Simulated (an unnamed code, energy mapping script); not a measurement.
# CoTe2 (Mattagamite): energy mapping under LDA+U (3.5 eV), part 2 of 2

Aim: the exchange couplings of CoTe2 (Mattagamite) from the energies of a few collinear orders, and the ordering temperature that they give.

LDA with U = 3.5 eV on Co d, ortho-atomic projectors; plane waves, U on orthogonalised atomic orbitals unless named otherwise, collinear spin, no spin–orbit coupling.

So far. Step 8 (Order 7: uncompensated +++−, cell C of 12 atoms): The run ends ferromagnetic, not as typed: a moment turned or collapsed in the SCF or in the program's search for a lower state. Step 9 (Run 8 (parallel; cell D, 12 atoms)): The run ends ferromagnetic. For each magnetic atom its energy differs from the parallel run of the first cell by 0.39 meV, an error that one common reference would have brought in.

The database entry behind the starting cell is an old determination (1938), so it need not match the best structure at ambient conditions.

## (10) Order 9: compensated +−+−, cell D of 12 atoms

This order reverses 0 of the 2 neighbours at 3.88 Å, 4 of the 8 neighbours at 4.55 Å and 0 of the 2 neighbours at 5.30 Å, counted for an average magnetic atom.

input.yaml reads:

```yaml
crystal:
  lattice:
    - [0.0, 0.0, 3.882]
    - [5.301, 0.0, 0.0]
    - [0.0, 12.596, 0.0]
  atoms:
    - { symbol: Co, position: [0.0, 0.0, 0.0], spin: 3.0 }
    - { symbol: Co, position: [0.0, 0.0, 0.5], spin: -3.0 }
    - { symbol: Co, position: [0.5, 0.5, 0.25], spin: 3.0 }
    - { symbol: Co, position: [0.5, 0.5, 0.75], spin: -3.0 }
    - { symbol: Te, position: [0.0, 0.22, 0.18] }
    - { symbol: Te, position: [0.0, 0.22, 0.68] }
    - { symbol: Te, position: [0.5, 0.28, 0.43] }
    - { symbol: Te, position: [0.5, 0.28, 0.93] }
    - { symbol: Te, position: [0.0, 0.78, 0.32] }
    - { symbol: Te, position: [0.0, 0.78, 0.82] }
    - { symbol: Te, position: [0.5, 0.72, 0.07] }
    - { symbol: Te, position: [0.5, 0.72, 0.57] }
magnetization:
  spin_polarized: true
kpoints:
  mp_grid: { grid: [10, 8, 3] }
hamiltonian:
  xc: lda
  hubbard:
    sites:
      - { species: Co, l: d, u_eff: 3.5 }
      - { site: 0, l: d, u_eff: 3.5, starting_ns: [{ spin: up, occupation_matrix: co1_major }, { spin: down, occupation_matrix: co1_minor }] }
      - { site: 1, l: d, u_eff: 3.5, starting_ns: [{ spin: up, occupation_matrix: co1_minor }, { spin: down, occupation_matrix: co1_major }] }
      - { site: 2, l: d, u_eff: 3.5, starting_ns: [{ spin: up, occupation_matrix: co2_major }, { spin: down, occupation_matrix: co2_minor }] }
      - { site: 3, l: d, u_eff: 3.5, starting_ns: [{ spin: up, occupation_matrix: co2_minor }, { spin: down, occupation_matrix: co2_major }] }
    projectors: ortho-atomic
    occupation_matrices:
      co1_major:
        matrix:
          - [0.932, 0.0, 0.0, -0.029, 0.04]
          - [0.0, 0.901, 0.03, 0.0, 0.0]
          - [0.0, 0.03, 0.935, 0.0, 0.0]
          - [-0.029, 0.0, 0.0, 0.932, 0.028]
          - [0.04, 0.0, 0.0, 0.028, 0.915]
      co1_minor:
        matrix:
          - [0.833, 0.0, 0.0, -0.124, 0.194]
          - [0.0, 0.454, 0.244, 0.0, 0.0]
          - [0.0, 0.244, 0.776, 0.0, 0.0]
          - [-0.124, 0.0, 0.0, 0.781, 0.184]
          - [0.194, 0.0, 0.0, 0.184, 0.632]
      co2_major:
        matrix:
          - [0.932, 0.0, 0.0, -0.029, -0.04]
          - [0.0, 0.901, -0.03, 0.0, 0.0]
          - [0.0, -0.03, 0.935, 0.0, 0.0]
          - [-0.029, 0.0, 0.0, 0.932, -0.028]
          - [-0.04, 0.0, 0.0, -0.028, 0.915]
      co2_minor:
        matrix:
          - [0.833, 0.0, 0.0, -0.124, -0.194]
          - [0.0, 0.454, -0.244, 0.0, 0.0]
          - [0.0, -0.244, 0.776, 0.0, 0.0]
          - [-0.124, 0.0, 0.0, 0.781, -0.184]
          - [-0.194, 0.0, 0.0, -0.184, 0.632]
scf:
  occupations: { method: fermi_dirac, width: 0.05 }
output:
  eigenvalues: true
```

The run is started by

```bash
dft run input.yaml --threads 8 --pin off --max-ram 61440MiB --backend cuda --events-out ev --progress --plain --runs-dir out
```

The job ended after 4.2 s (1 × NVIDIA GB200 with 8 threads of Arm Neoverse V2, shared host; peak memory 1.9 GiB; 9.8 s of CPU time).

The run ends antiferromagnetic, 85.89 meV a magnetic atom above the parallel order of its cell (energies taken at zero occupation width, not the printed F).

## (11) Order 10: uncompensated +++−, cell D of 12 atoms

input.yaml: that of step 10 with these lines changed.

```diff
@@ -7,3 +7,3 @@
     - { symbol: Co, position: [0.0, 0.0, 0.0], spin: 3.0 }
-    - { symbol: Co, position: [0.0, 0.0, 0.5], spin: -3.0 }
+    - { symbol: Co, position: [0.0, 0.0, 0.5], spin: 3.0 }
     - { symbol: Co, position: [0.5, 0.5, 0.25], spin: 3.0 }
@@ -28,3 +28,3 @@
       - { site: 0, l: d, u_eff: 3.5, starting_ns: [{ spin: up, occupation_matrix: co1_major }, { spin: down, occupation_matrix: co1_minor }] }
-      - { site: 1, l: d, u_eff: 3.5, starting_ns: [{ spin: up, occupation_matrix: co1_minor }, { spin: down, occupation_matrix: co1_major }] }
+      - { site: 1, l: d, u_eff: 3.5, starting_ns: [{ spin: up, occupation_matrix: co1_major }, { spin: down, occupation_matrix: co1_minor }] }
       - { site: 2, l: d, u_eff: 3.5, starting_ns: [{ spin: up, occupation_matrix: co2_major }, { spin: down, occupation_matrix: co2_minor }] }
```

It took 63 s on 1 × NVIDIA GB200 with 8 threads; peak memory 6.3 GiB; 3.9 min of CPU time.

The run ends ferromagnetic, not as typed: a moment turned or collapsed in the SCF or in the program's search for a lower state.

## (12) Mapping onto a Heisenberg model

Each energy difference is a sum of couplings weighted by the pairs that the order reverses. A few near shells are fitted to the differences by least squares. Energies are those extrapolated to zero occupation width, not the free energies F.

The orders that converged (zero: parallel moments in the same cell):

```
                                                    order  atoms  energy (meV a magnetic atom)  moments (μB)  moments kept as typed  opposed neighbours at 3.88, 4.55, 5.30 Å
                                       parallel in cell A     12                          0.00          1.16                    yes                                   0, 0, 0
                               compensated +−+− in cell A     12                        113.23          1.03                    yes                                   2, 4, 0
                                       parallel in cell B      6                          0.00          1.16                    yes                                   0, 0, 0
                                 compensated +− in cell B      6                        122.33          1.01                    yes                                   0, 8, 0
                                       parallel in cell C     12                          0.00          1.16                    yes                                   0, 0, 0
                               compensated +−+− in cell C     12                         96.67  0.93 to 1.13                    yes                                   0, 4, 2
uncompensated +++− in cell C (typed; ended ferromagnetic)     12                          0.00          1.16                     no                                   0, 4, 1
                                       parallel in cell D     12                          0.00          1.16                    yes                                   0, 0, 0
                               compensated +−+− in cell D     12                         85.89          1.05                    yes                                   0, 4, 0
uncompensated +++− in cell D (typed; ended ferromagnetic)     12                          0.00          1.16                     no                                   0, 4, 0
```

Couplings from the energies, with E = −Σ J e·e over ordered pairs:

```
 pair  distance (Å)  neighbours  J (meV)
Co–Co          3.88           2     11.8
Co–Co          4.55           8     8.26
Co–Co          5.30           2     7.64
```

These orders cannot tell some unfitted shells from fitted ones: the value at 3.88 Å holds J(3.88) + 2 J(6.57), the value at 4.55 Å holds J(4.55) + J(7.13) and the value at 5.30 Å holds J(5.30) + 2 J(6.57); other unfitted shells add to the values wholly or in part. No temperature is drawn.

Adding the shell at 6.30 Å gives 6.8, 7.6, 2.7 and 6.2 meV, an exact solve that tests nothing.

Limits of this fit: moments change by up to 19 % between orders; it misses the energies by up to 20 meV, so no temperature is drawn; some orders lost their moments or signs, so no temperature is drawn from a model of fixed moments; 2 of the orders did not finish or lost their signs.

## (13) Results

| Property | Result |
| --- | --- |
| lowest order tried | parallel |
| largest fitted value (a combination of shells), Co–Co at 3.88 Å | 11.8 meV |

Of the orders tried, CoTe2 (Mattagamite) prefers parallel moments under LDA+U (3.5 eV). The largest fitted value is 12 meV, at 3.88 Å. It is a combination of shells that these orders cannot split, so neither its size nor its sign can be laid on that pair alone. The orders also reverse pairs at 6.30, 6.57 and 7.13 Å, which are not fitted, so the fitted values hold their part too. No fitted order reverses the pairs at 7.76 Å, so their coupling is unknown and is set to zero in the model. With 4 differences for 3 couplings the fit misses by 20 meV at most, which is not small: farther shells, terms beyond the Heisenberg form or the mesh can cause that. In the fitted orders moments change by up to 19 % against the parallel run of the same cell, so a model of fixed spins is doubtful here. Orders that lost their signs are left out of the fit. Every order is gapless on its mesh at this level. In a metal exchange reaches farther, and a short model of fixed moments is less apt. With a near shell that the orders cannot separate, no temperature is given. Some orders lost their moments or signs, so a model of fixed moments fits this crystal badly and no temperature is given.

[Logs and program files are shortened in this print: banners, set-up blocks, solver, clock and traceback lines can be left out without a mark of their own.]

[Logs are printed without paths, hosts, clocks, repeated set-up lines and the standing remarks that a program may print on its own settings, such as how far it seeks lower states.]

[Hosts, paths, dates, database ids (printed as entryN), source tags and the programs' standing remarks are cut or masked in the printed files.]

[Where a cell is said to come from a database of computed structures, the database is the Materials Project.]
